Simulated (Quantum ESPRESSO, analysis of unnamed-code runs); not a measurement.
# MgF2 (P4_2/mnm), nudged elastic band: F_i by the interstitialcy path (q = −1) (Quantum ESPRESSO), part 2 of 3

Wanted: path and barrier of a jump of F in MgF2 (P4_2/mnm) at charge −1. The case: F_i by the interstitialcy path, in a cell of 72 host atoms with 1 F put in.

Quantum ESPRESSO 7.5; Quantum ESPRESSO plane-wave DFT, PBEsol, GBRV 1.5 PBEsol potentials; nudged elastic band between two relaxed defect structures at fixed charge in a uniform background.

So far: Starting point; Relaxation of the start point, charge −1.

### Step 3. Relaxation of the end point, charge −1

Level of this step: Quantum ESPRESSO plane-wave DFT, PBEsol, GBRV 1.5 PBEsol potentials; relaxation of all atoms of a defect supercell at fixed charge in a uniform background (Quantum ESPRESSO).

The end point is relaxed in the same cell and settings, so that the two energies compare. Atoms more than 3.2 Å from the middle of the hop start where the first relaxation left them, the nearer ones on or close to their ideal places, with small random displacements.

Contents of pw.in:

```
&CONTROL
  calculation = 'relax'
  prefix = 'pwscf'
  outdir = './tmp'
  pseudo_dir = './pseudo'
  tprnfor = .true.
  disk_io = 'low'
  nstep = 70
  forc_conv_thr = 0.0012
  etot_conv_thr = 0.0001
/
&SYSTEM
  ibrav = 0
  nat = 73
  ntyp = 2
  ecutwfc = 36
  ecutrho = 288
  nbnd = 296
  occupations = 'fixed'
  tot_charge = -1
  nosym = .true.
/
&ELECTRONS
  conv_thr = 7d-08
  electron_maxstep = 100
  mixing_beta = 0.5
/
&IONS
  ion_dynamics = 'bfgs'
/
ATOMIC_SPECIES
Mg    24.3050 mg_pbesol_v1.4.uspp.F.UPF
F     18.9984 f_pbesol_v1.4.uspp.F.UPF
CELL_PARAMETERS angstrom
   9.1949209707    0.0000000000    0.0000000000
   0.0000000000    9.1949209707    0.0000000000
   0.0000000000    0.0000000000    9.1306547926
ATOMIC_POSITIONS crystal
Mg     0.2490887299    0.2498996577    0.1660774860
Mg     0.0031465186   -0.0017748583    0.0037405824
F      0.3488960202    0.3476871905   -0.0005739121
[... 1 atom line left out ...]
F      0.1505352818    0.1518747752    0.0004023596
[... 3 atom lines left out ...]
F      0.3486178208    0.3482790120    0.3343929417
[... 1 atom line left out ...]
F      0.1508981351    0.1505346637    0.3331820534
[... 7 atom lines left out ...]
Mg     0.2509257893    0.7497061224    0.1671593238
Mg     0.0001552504    0.4989284877    0.0001033812
[... 1 atom line left out ...]
F      0.4012181276    0.5983864934    0.1677235203
F      0.1516884299    0.6514521871    0.0010699107
[... 2 atom lines left out ...]
Mg     0.0010226801    0.5001684064    0.3336651137
[... 2 atom lines left out ...]
F      0.1511095742    0.6510763219    0.3342984868
[... 43 atom lines left out ...]
F      0.0976430413    0.4014264898    0.1672854251
K_POINTS gamma
```

Launch:

```sh
$ OMP_NUM_THREADS=1 mpirun -n 4 pw.x -in pw.in > pw.out
```

What it wrote:

```text
[shortened: banners, details of potentials and solvers, and blank lines are left out]
[banner, memory and clock lines left out]
     gamma-point specific algorithms are used
     one sub-group per band group will be used
     bravais-lattice index     =            0
     lattice parameter (alat)  =      17.3759  a.u.
     unit-cell volume          =    5209.4818 (a.u.)^3
     number of atoms/cell      =           73
     number of atomic types    =            2
     number of electrons       =       584.00
     number of Kohn-Sham states=          296
     kinetic-energy cutoff     =      36.0000  Ry
     charge density cutoff     =     288.0000  Ry
     scf convergence threshold =      7.0E-08
     mixing beta               =       0.5000
     number of iterations used =            8  plain     mixing
     energy convergence thresh.=      1.0E-04
     force convergence thresh. =      1.2E-03
     Exchange-correlation= SLA  PW   PSX  PSC
                           (   1   4  10   8   0   0   0)
     nstep                     =           70
     crystal axes: (cart. coord. in units of alat)
               a(1) = (   1.000000   0.000000   0.000000 )
               a(2) = (   0.000000   1.000000   0.000000 )
               a(3) = (   0.000000   0.000000   0.993011 )
     PseudoPot. # 1 for Mg read from file:
     mg_pbesol_v1.4.uspp.F.UPF
     Pseudo is Ultrasoft, Zval = 10.0
[...]
PseudoPot. # 2 for F  read from file:
     f_pbesol_v1.4.uspp.F.UPF
     Pseudo is Ultrasoft, Zval =  7.0
     atomic species   valence    mass     pseudopotential
     Mg               10.00    24.30500     Mg( 1.00)
     F                 7.00    18.99840     F ( 1.00)
     No symmetry found
     site n.     atom                  positions (alat units)
         1        Mg     tau(   1) = (   0.2490887   0.2498997   0.1649167  )
         2        Mg     tau(   2) = (   0.0031465  -0.0017749   0.0037144  )
         3        F      tau(   3) = (   0.3488960   0.3476872  -0.0005699  )
         4        F      tau(   4) = (   0.3977528   0.1015577   0.1656870  )
         5        F      tau(   5) = (   0.1505353   0.1518748   0.0003995  )
         6        F      tau(   6) = (  -0.2103572   0.4397204   0.1612372  )
         7        Mg     tau(   7) = (   0.2495232   0.2443643   0.4968727  )
         8        Mg     tau(   8) = (   0.0029978  -0.0019377   0.3273128  )
[...]
number of k points=     1
                       cart. coord. in units 2pi/alat
        k(    1) = (   0.0000000   0.0000000   0.0000000), wk =   2.0000000
     Dense  grid:   214989 G-vectors     FFT dimensions: (  96,  96,  96)
     Smooth grid:    75957 G-vectors     FFT dimensions: (  72,  72,  72)
     starting charge     575.7945, renormalised to     584.0000
     Self-consistent Calculation
     iteration #  1     ecut=    36.00 Ry     beta= 0.50
     total energy              =   -5388.53635036 Ry
     estimated scf accuracy    <       5.01013666 Ry
     iteration #  2     ecut=    36.00 Ry     beta= 0.50
     total energy              =   -5388.73120613 Ry
     estimated scf accuracy    <       3.13353205 Ry
     iteration #  3     ecut=    36.00 Ry     beta= 0.50
     total energy              =   -5389.84112953 Ry
     estimated scf accuracy    <       1.04216040 Ry
[...]
[... 195 further cycles ...]
[...]
estimated scf accuracy    <       0.00000037 Ry
     iteration #  4     ecut=    36.00 Ry     beta= 0.50
     total energy              =   -5390.43476901 Ry
     estimated scf accuracy    <       0.00000006 Ry
     iteration #  5     ecut=    36.00 Ry     beta= 0.50
     total energy              =   -5390.43476902 Ry
     estimated scf accuracy    <          2.1E-09 Ry
     iteration #  6     ecut=    36.00 Ry     beta= 0.50
     End of self-consistent calculation
          k = 0.0000 0.0000 0.0000 (  9503 PWs)   bands (ev):
   -68.2069 -68.1774 -68.1627 -68.1226 -68.1171 -68.1018 -68.0988 -68.0945
   -68.0891 -68.0825 -68.0813 -68.0808 -68.0767 -68.0758 -68.0734 -68.0717
   -68.0705 -68.0683 -68.0671 -68.0560 -67.9686 -67.9656 -67.9278 -67.9255
   -35.2034 -35.1723 -35.1665 -35.1662 -35.1655 -35.1595 -35.1522 -35.1493
   -35.1344 -35.1122 -35.1091 -35.1063 -35.0993 -35.0978 -35.0972 -35.0968
   -35.0919 -35.0894 -35.0878 -35.0868 -35.0815 -35.0812 -35.0807 -35.0799
   -35.0771 -35.0763 -35.0730 -35.0725 -35.0703 -35.0684 -35.0670 -35.0651
   -35.0646 -35.0630 -35.0622 -35.0616 -35.0600 -35.0592 -35.0585 -35.0573
[...]
highest occupied, lowest unoccupied level (ev):     3.3941    9.4684
!    total energy              =   -5390.43476902 Ry
     estimated scf accuracy    <          2.2E-10 Ry
     The total energy is the sum of the following terms:
     one-electron contribution =   -3327.36068379 Ry
     hartree contribution      =    1863.84845655 Ry
     xc contribution           =    -857.74819251 Ry
     ewald contribution        =   -3069.17434927 Ry
     convergence has been achieved in   6 iterations
     Forces acting on atoms (cartesian axes, Ry/au):
     atom    1 type  1   force =     0.00021668   -0.00005476   -0.00008928
     atom    2 type  1   force =    -0.00015553    0.00037108   -0.00040185
     atom    3 type  2   force =    -0.00005028   -0.00032233    0.00010292
     atom    4 type  2   force =     0.00010958    0.00024142    0.00001265
     atom    5 type  2   force =     0.00057582    0.00012492   -0.00018230
     atom    6 type  2   force =     0.00120428    0.00098245   -0.00008030
     atom    7 type  1   force =    -0.00032187   -0.00015089    0.00046803
     atom    8 type  1   force =    -0.00014816    0.00041066    0.00043002
[...]
Total force =     0.006029     Total SCF correction =     0.000036
     Energy error            =      7.2E-05 Ry
     Gradient error          =      1.2E-03 Ry/Bohr
     number of scf cycles    =  31
     number of bfgs steps    =  30
     energy             old  =   -5390.4346971488 Ry
     energy             new  =   -5390.4347690194 Ry
     CASE: energy            _new < energy            _old
     new trust radius        =       0.0165403708 bohr
     new conv_thr            =       0.0000000007 Ry
ATOMIC_POSITIONS (crystal)
Mg               0.2468035160        0.2495155922        0.1666633432
Mg              -0.0055501765        0.0027176368        0.0005230620
F                0.3423007595        0.3496427165       -0.0019110361
F                0.3981973290        0.0969671261        0.1666139414
F                0.1459516281        0.1543222877       -0.0017652382
F               -0.1826113621        0.5035445382        0.1628795698
Mg               0.2445892285        0.2513213079        0.4999783470
Mg              -0.0056352600        0.0023820541        0.3324554116
[...]
Self-consistent Calculation
     iteration #  1     ecut=    36.00 Ry     beta= 0.50
     total energy              =   -5390.43482809 Ry
     estimated scf accuracy    <       0.00005702 Ry
     iteration #  2     ecut=    36.00 Ry     beta= 0.50
     total energy              =   -5390.43482909 Ry
     estimated scf accuracy    <       0.00000785 Ry
     iteration #  3     ecut=    36.00 Ry     beta= 0.50
     total energy              =   -5390.43482991 Ry
     estimated scf accuracy    <       0.00000040 Ry
     iteration #  4     ecut=    36.00 Ry     beta= 0.50
     total energy              =   -5390.43482996 Ry
     estimated scf accuracy    <       0.00000006 Ry
     iteration #  5     ecut=    36.00 Ry     beta= 0.50
     total energy              =   -5390.43482997 Ry
     estimated scf accuracy    <          2.0E-09 Ry
     iteration #  6     ecut=    36.00 Ry     beta= 0.50
     End of self-consistent calculation
          k = 0.0000 0.0000 0.0000 (  9503 PWs)   bands (ev):
   -68.2018 -68.1730 -68.1618 -68.1258 -68.1163 -68.1055 -68.0957 -68.0911
   -68.0863 -68.0833 -68.0821 -68.0789 -68.0769 -68.0753 -68.0740 -68.0736
   -68.0711 -68.0683 -68.0671 -68.0582 -67.9670 -67.9642 -67.9323 -67.9295
   -35.1985 -35.1668 -35.1621 -35.1620 -35.1608 -35.1553 -35.1513 -35.1484
   -35.1334 -35.1123 -35.1114 -35.1056 -35.1013 -35.1011 -35.0965 -35.0955
   -35.0949 -35.0917 -35.0891 -35.0836 -35.0831 -35.0819 -35.0792 -35.0788
   -35.0763 -35.0743 -35.0727 -35.0713 -35.0706 -35.0677 -35.0666 -35.0648
   -35.0642 -35.0627 -35.0620 -35.0611 -35.0602 -35.0600 -35.0587 -35.0584
[...]
highest occupied, lowest unoccupied level (ev):     3.4030    9.4686
!    total energy              =   -5390.43482997 Ry
     estimated scf accuracy    <          1.8E-10 Ry
     The total energy is the sum of the following terms:
     one-electron contribution =   -3327.47140282 Ry
     hartree contribution      =    1863.90476004 Ry
     xc contribution           =    -857.74887892 Ry
     ewald contribution        =   -3069.11930827 Ry
     convergence has been achieved in   6 iterations
     Forces acting on atoms (cartesian axes, Ry/au):
     atom    1 type  1   force =    -0.00021740    0.00000639   -0.00006156
     atom    2 type  1   force =    -0.00002096   -0.00000360   -0.00002826
     atom    3 type  2   force =    -0.00007476   -0.00013712    0.00023904
     atom    4 type  2   force =     0.00069865    0.00004002    0.00001610
     atom    5 type  2   force =     0.00054175    0.00001404   -0.00029109
     atom    6 type  2   force =     0.00075417    0.00050948   -0.00007658
     atom    7 type  1   force =    -0.00019882   -0.00042614    0.00045915
     atom    8 type  1   force =    -0.00005856    0.00002375    0.00005285
[...]
Total force =     0.005417     Total SCF correction =     0.000037
     Energy error            =      6.1E-05 Ry
     Gradient error          =      8.9E-04 Ry/Bohr
     bfgs converged in  32 scf cycles and  31 bfgs steps
     (criteria: energy <  1.0E-04 Ry, force <  1.2E-03 Ry/Bohr)
     End of BFGS Geometry Optimization
     Final energy             =   -5390.4348299708 Ry
Begin final coordinates
ATOMIC_POSITIONS (crystal)
Mg               0.2468035160        0.2495155922        0.1666633432
Mg              -0.0055501765        0.0027176368        0.0005230620
F                0.3423007595        0.3496427165       -0.0019110361
F                0.3981973290        0.0969671261        0.1666139414
F                0.1459516281        0.1543222877       -0.0017652382
F               -0.1826113621        0.5035445382        0.1628795698
Mg               0.2445892285        0.2513213079        0.4999783470
Mg              -0.0056352600        0.0023820541        0.3324554116
[...]
End final coordinates
```

Step by step (22 of 32):

```
step  energy less that of the first step (eV)
   0                                   0.0000
   1                                  -4.7472
   3                                  -7.5427
   4                                  -7.8200
   6                                  -8.1334
   7                                  -8.2300
   9                                  -8.3675
  10                                  -8.4255
  12                                  -8.5008
  13                                  -8.5225
  15                                  -8.5528
  16                                  -8.5634
  18                                  -8.5740
  19                                  -8.5768
  21                                  -8.5815
  22                                  -8.5834
  24                                  -8.5868
  25                                  -8.5886
  27                                  -8.5920
  28                                  -8.5933
  30                                  -8.5954
  31                                  -8.5962
```

The atoms that moved most (Å):

```
atom      dx      dy      dz  length
 F58   0.767   0.720   0.043   1.053
  F6   0.255   0.587   0.005   0.640
 F39   0.200  -0.221  -0.143   0.330
Mg55   0.304  -0.114   0.003   0.325
 F45   0.191  -0.203   0.138   0.311
 F59  -0.234   0.167   0.111   0.308
 F65  -0.201   0.143  -0.108   0.270
 F29   0.161  -0.157   0.130   0.260
```

Neighbours of F73 at the end:

```
atom  distance (Å)
 Mg1         1.977
Mg20         1.980
Mg26         1.980
 F58         2.720
  F6         2.723
 F23         2.779
 F29         2.781
  F3         2.783
  F9         2.784
 F45         2.788
 F39         2.791
  F5         2.791
 F11         2.791
```

This step gave:

| Item | Value |
| --- | --- |
| highest filled level | 3.403 eV |
| lowest empty level | 9.469 eV |
| r.m.s. move of the farther half of the atoms | 0.06274 Å |
| largest move from the ideal geometry of this structure, a common shift of the far atoms taken out | 1.073 Å |

The relaxation gained 8.596 eV and ended with a largest force component of 0.023 eV/Å. The end lies within 1 meV of the start.

[end of part 2 of 3]

[Logs are printed without paths, hosts, clocks, repeated set-up lines and the standing remarks that a program may print on its own settings, such as how far it seeks lower states.]

[Hosts, paths, dates, database ids (printed as entryN), source tags and the programs' standing remarks are cut or masked in the printed files.]
